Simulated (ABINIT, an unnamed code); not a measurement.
# PbSe (Clausthalite): G0W0 with ABINIT, start to end

Aim: the G0W0 gap of PbSe (Clausthalite) on PBE, step by step.

Calculated with ABINIT 10.8.3; PBE and many-body steps on it, plane waves.

## 1. Starting point

The structure is cubic, space group Fm-3m (No. 225). The conventional cell has a = 6.121 Å, b = 6.121 Å, c = 6.121 Å, α = 90.00°, β = 90.00°, γ = 90.00°. Pb has 6 Se at 3.06 Å nearest. Nearest to Se lie 6 Pb at 3.06 Å. Farther neighbours and most contacts between anions are not listed.

The cell and positions come from the Crystallography Open Database and are kept as given unless a step says otherwise. Spin-orbit coupling is left out unless a step names it.

## 2. Ground state

This step: ABINIT 10.8.3; DFT, PBE, plane waves, norm-conserving pseudopotentials.

The ground-state density comes first.

run.abi

```
acell 3*1.0 Angstrom
rprim 
  -0.000000000000 3.060650000000 3.060650000000
  3.060650000000 0.000000000000 3.060650000000
  3.060650000000 3.060650000000 -0.000000000000
ntypat 2
znucl 82 34
natom 2
typat 1 2
xred 
  0.000000000000 0.000000000000 0.000000000000
  0.500000000000 0.500000000000 0.500000000000
pp_dirpath "pseudos"
pseudos "Pb.upf, Se.upf"
ecut 48
ngkpt 6 6 6
nshiftk 1
shiftk 0 0 0
kptopt 1
chksymbreak 0
nband 28
occopt 1
tolvrs 1e-10
nstep 60
prtwf 0
optforces 0
optstress 0
indata_prefix "in"
outdata_prefix "out"
tmpdata_prefix "tmp"
```

The run is started by

```console
$ OMP_NUM_THREADS=1 mpirun -n 8 abinit run.abi > log
```

Numbers of over 12 decimals in the logs are rounded to 6 here.

The program printed:

```text
.Version 10.8.3 of ABINIT. v10.8.2 released Aug 2026.

 Symmetries : space group Fm -3 m (#225); Bravais cF (face-center cubic)
================================================================================
 Values of the parameters that define the memory need of the present run
     intxc =       0    ionmov =       0      iscf =       7    lmnmax =       7
     lnmax =       7     mgfft =      54  mpssoang =       4    mqgrid =    3001
     natom =       2  nloc_mem =       1    nspden =       1   nspinor =       1
    nsppol =       1      nsym =      48    n1xccc =    2501    ntypat =       2
    occopt =       1   xclevel =       2
-    mband =          28        mffmem =           1         mkmem =           2
       mpw =        6168          nfft =      157464          nkpt =          16
================================================================================
  Rough estimation (10% accuracy) of disk space for files :
================================================================================

--------------------------------------------------------------------------------
------------- Echo of variables that govern the present computation ------------
--------------------------------------------------------------------------------
 -outvars: echo values of preprocessed input variables --------
            acell      1.8897261259E+00  1.8897261259E+00  1.8897261259E+00 Bohr

      chksymbreak           0
             ecut      4.80000000E+01 Hartree
-          fftalg         312

              ixc     -101130
              kpt      0.00000000E+00  0.00000000E+00  0.00000000E+00
                       1.66666667E-01  0.00000000E+00  0.00000000E+00
                       3.33333333E-01  0.00000000E+00  0.00000000E+00
                       5.00000000E-01  0.00000000E+00  0.00000000E+00
                       1.66666667E-01  1.66666667E-01  0.00000000E+00
                       3.33333333E-01  1.66666667E-01  0.00000000E+00
                       5.00000000E-01  1.66666667E-01  0.00000000E+00
                      -3.33333333E-01  1.66666667E-01  0.00000000E+00
                      -1.66666667E-01  1.66666667E-01  0.00000000E+00
   [... 5 further rows ...]
                      -3.33333333E-01  3.33333333E-01  1.66666667E-01
                      -3.33333333E-01  5.00000000E-01  1.66666667E-01
         kptrlatt        6    0    0      0    6    0      0    0    6
          kptrlen      4.90770878E+01
P           mkmem           2
            natom           2
            nband          28
            ngfft          54      54      54
             nkpt          16
            nstep          60
             nsym          48
           ntypat           2
              occ      2.000000  2.000000  2.000000  2.000000  2.000000  2.000000
                       2.000000  2.000000  2.000000  2.000000  2.000000  2.000000
                       2.000000  2.000000  2.000000  2.000000  2.000000  2.000000
                       2.000000  2.000000  2.000000  2.000000  2.000000  0.000000
                       0.000000  0.000000  0.000000  0.000000
        optforces           0
        optstress           0
            prtwf           0
            rprim     -0.0000000000E+00  3.0606500000E+00  3.0606500000E+00
[...]
spgroup         225

           tolvrs      1.00000000E-10

             xred      0.0000000000E+00  0.0000000000E+00  0.0000000000E+00
[...]
znucl       82.00000   34.00000

================================================================================

 chkinp: Checking input parameters for consistency.

================================================================================
== DATASET  1 ==================================================================
-   mpi_nproc: 8, omp_nthreads: 1 (-1 if OMP is not activated)

--- !DatasetInfo
iteration_state: {dtset: 1, }
dimensions: {natom: 2, nkpt: 16, mband: 28, nsppol: 1, nspinor: 1, nspden: 1, mpw: 6168, }
cutoff_energies: {ecut:  48.0, pawecutdg:  -1.0, }
electrons: {nelect:   4.60000000E+01, charge:   0.00000000E+00, occopt:   1.00000000E+00, tsmear:   1.00000000E-02, }

 Real(R)+Recip(G) space primitive vectors, cartesian coordinates (Bohr,Bohr^-1):
 R(1)=  0.0000000  5.7837903  5.7837903  G(1)= -0.0864485  0.0864485  0.0864485
 R(2)=  5.7837903  0.0000000  5.7837903  G(2)=  0.0864485 -0.0864485  0.0864485
 R(3)=  5.7837903  5.7837903  0.0000000  G(3)=  0.0864485  0.0864485 -0.0864485
 Unit cell volume ucvol=  3.8696136E+02 bohr^3
 Angles (23,13,12)=  6.00000000E+01  6.00000000E+01  6.00000000E+01 degrees

 getcut: wavevector=  0.0000  0.0000  0.0000  ngfft=  54  54  54
         ecut(hartree)=     48.000   => boxcut(ratio)=   2.11753

--- Pseudopotential description ------------------------------------------------
- Pb Generated using ONCVPSP code by D. R. Hamann
- 82.00000  22.00000  220131                  znucl, zion, pspdat
12 -101130 3 -1 1692                          pspcod,pspxc,lmax,lloc,mmax
     nproj     2     2     2     1
  pspatm : epsatm=   27.21822286
         --- l  ekb(1:nproj) -->
[...]
3    9.337611
 pspatm: atomic psp has been read  and splines computed

- Se Generated using ONCVPSP code by D. R. Hamann
- 34.00000  24.00000  171031                  znucl, zion, pspdat
12 -101130 2 -1 1214                          pspcod,pspxc,lmax,lloc,mmax
     nproj     2     2     2     0
  pspatm : epsatm=   25.39064422
         --- l  ekb(1:nproj) -->
[...]
2  -10.025082   -4.447563
 pspatm: atomic psp has been read  and splines computed

   2.42000789E+03                                ecore*ucvol(ha*bohr**3)
--------------------------------------------------------------------------------

_setup2: Arith. and geom. avg. npw (full set) are    6146.134    6146.124

================================================================================

--- !BeginCycle
iteration_state: {dtset: 1, }
solver: {iscf: 7, nstep: 60, nline: 4, wfoptalg: 0, }
tolerances: {tolvrs: 1.00E-10, }

     iter   Etot(hartree)      deltaE(h)  residm     vres2
 ETOT  1  -546.55587148277    -5.466E+02 1.503E+00 5.392E+01
 ETOT  2  -548.08399508039    -1.528E+00 1.705E-02 7.072E+01
 ETOT  3  -548.08924486702    -5.250E-03 1.298E-03 1.538E+01
 ETOT  4  -548.09071455146    -1.470E-03 1.910E-03 1.997E-01
 ETOT  5  -548.09073163564    -1.708E-05 5.765E-04 5.245E-02
 ETOT  6  -548.09073615383    -4.518E-06 7.468E-04 8.373E-04
 ETOT  7  -548.09073619814    -4.431E-08 1.399E-04 8.359E-04
 ETOT  8  -548.09073626263    -6.448E-08 1.719E-04 3.802E-06
 ETOT  9  -548.09073626279    -1.627E-10 2.854E-05 3.914E-07
 ETOT 10  -548.09073626283    -3.752E-11 3.544E-05 4.950E-10
 ETOT 11  -548.09073626283    -6.821E-12 7.017E-06 2.664E-12

 At SCF step   11       vres2   =  2.66E-12 < tolvrs=  1.00E-10 =>converged.

--- !ResultsGS
iteration_state: {dtset: 1, }
comment   : Summary of ground state results
lattice_vectors:
- [ -0.0000000,   5.7837903,   5.7837903, ]
- [  5.7837903,   0.0000000,   5.7837903, ]
- [  5.7837903,   5.7837903,  -0.0000000, ]
lattice_lengths: [   8.17951,    8.17951,    8.17951, ]
lattice_angles: [ 60.000,  60.000,  60.000, ] # degrees, (23, 13, 12)
lattice_volume:   3.8696136E+02
convergence: {deltae: -6.821E-12, res2:  2.664E-12, residm:  7.017E-06, diffor:  0.000E+00, }
etotal    :  -5.48090736E+02
entropy   :   0.00000000E+00
fermie    :   2.64444545E-01
cartesian_stress_tensor: null
pressure_GPa: null
xred      :
- [  0.0000E+00,   0.0000E+00,   0.0000E+00, Pb]
- [  5.0000E-01,   5.0000E-01,   5.0000E-01, Se]
cartesian_forces: null
force_length_stats: {min: null, max: null, mean: null, }

 Integrated electronic density in atomic spheres:
 ------------------------------------------------
 Atom  Sphere_radius  Integrated_density
    1        2.00000         18.00104528
    2        2.00000         21.20587967
================================================================================

 ----iterations are completed or convergence reached----

 Mean square residual over all n,k,spin=   34.500E-09; max=  70.171E-07
 reduced coordinates (array xred) for    2 atoms
       0.000000000000      0.000000000000      0.000000000000
       0.500000000000      0.500000000000      0.500000000000
 rms dE/dt=  0.0000E+00; max dE/dt=  0.0000E+00; dE/dt below (all hartree)
    1       0.000000000000      0.000000000000      0.000000000000
    2       0.000000000000      0.000000000000      0.000000000000

 cartesian coordinates (angstrom) at end:
    1      0.000000     0.000000     0.000000
    2      3.060650     3.060650     3.060650
 length scales=  1.889726125908  1.889726125908  1.889726125908 bohr
              =  1.000000000000  1.000000000000  1.000000000000 angstroms
 prteigrs : about to open file out_EIG
 Fermi (or HOMO) energy (hartree) =   0.26444   Average Vxc (hartree)=  -0.36978
 Eigenvalues (hartree) for nkpt=  16  k points:
 kpt#   1, nband= 28, wtk=  0.00463, kpt=  0.0000  0.0000  0.0000 (reduced coord)
  -7.36544   -5.14101   -5.14101   -5.14101   -4.87105   -2.72812   -2.72812   -2.72812
  -1.47209   -1.47209   -1.47203   -1.47203   -1.47203   -0.35442   -0.35442   -0.35442
  -0.35427   -0.35427   -0.23520    0.03262    0.19547    0.19547    0.19547    0.43771
   0.43771    0.43771    0.50446    0.50446
 prteigrs : prtvol=0 or 1, do not print more k-points.

--- !EnergyTerms
iteration_state     : {dtset: 1, }
comment             : Components of total free energy in Hartree
kinetic             :  2.05112349404853E+02
hartree             :  1.99528776955086E+02
xc                  : -6.28459960879724E+01
Ewald energy        : -2.59808509956887E+02
psp_core            :  6.25387472231196E+00
local_psp           : -5.63562873130953E+02
non_local_psp       : -7.27683581692739E+01
total_energy        : -5.48090736262835E+02
total_energy_eV     : -1.49143087222921E+04
band_energy         : -8.93411299021776E+01

== END DATASET(S) ==============================================================
================================================================================

 -outvars: echo values of variables after computation  --------
           etotal     -5.4809073626E+02
            nband          28
             nkpt          16
          spgroup         225
 [... the other variables as echoed above ...]

 Calculation completed.
```

It took 21 s on 8 MPI ranks of Intel Xeon 6975P-C (Granite Rapids), shared host; peak memory 0.85 GiB; 2.7 min of CPU time.

This step gave:

| Property | Result |
| --- | --- |
| total energy | -14914.3087 eV |
| gap | 0.2961 eV |
| k of the valence top | 0.5, 0, 0 |
| k of the conduction bottom | 0.5, 0, 0 |
| least direct gap | 0.2961 eV |

The gap is direct, at (0.500, 0.000, 0.000).

(Part 1 of 3 ends here.)

[Paths, hosts, dates, memory and timing lines, banners, echoed tables and standing remarks are left out of the program output.]

[Logs are printed without paths, hosts, clocks, repeated set-up lines and the standing remarks that a program may print on its own settings, such as how far it seeks lower states.]

[Runs of the session that timed out or met a known fault of the program may be left out.]

[Hosts, paths, dates, database ids (printed as entryN), source tags and the programs' standing remarks are cut or masked in the printed files.]

[G0W0 gaps are taken among the corrected bands and points alone; a level outside them can change the order at an edge.]

[Where the unnamed code stands beside ABINIT at settings called matched, ABINIT's density can come from a denser mesh and the files from another edition; pairs whose starting gaps differed by over 0.03 eV were left out, so agreement reads better than it is.]
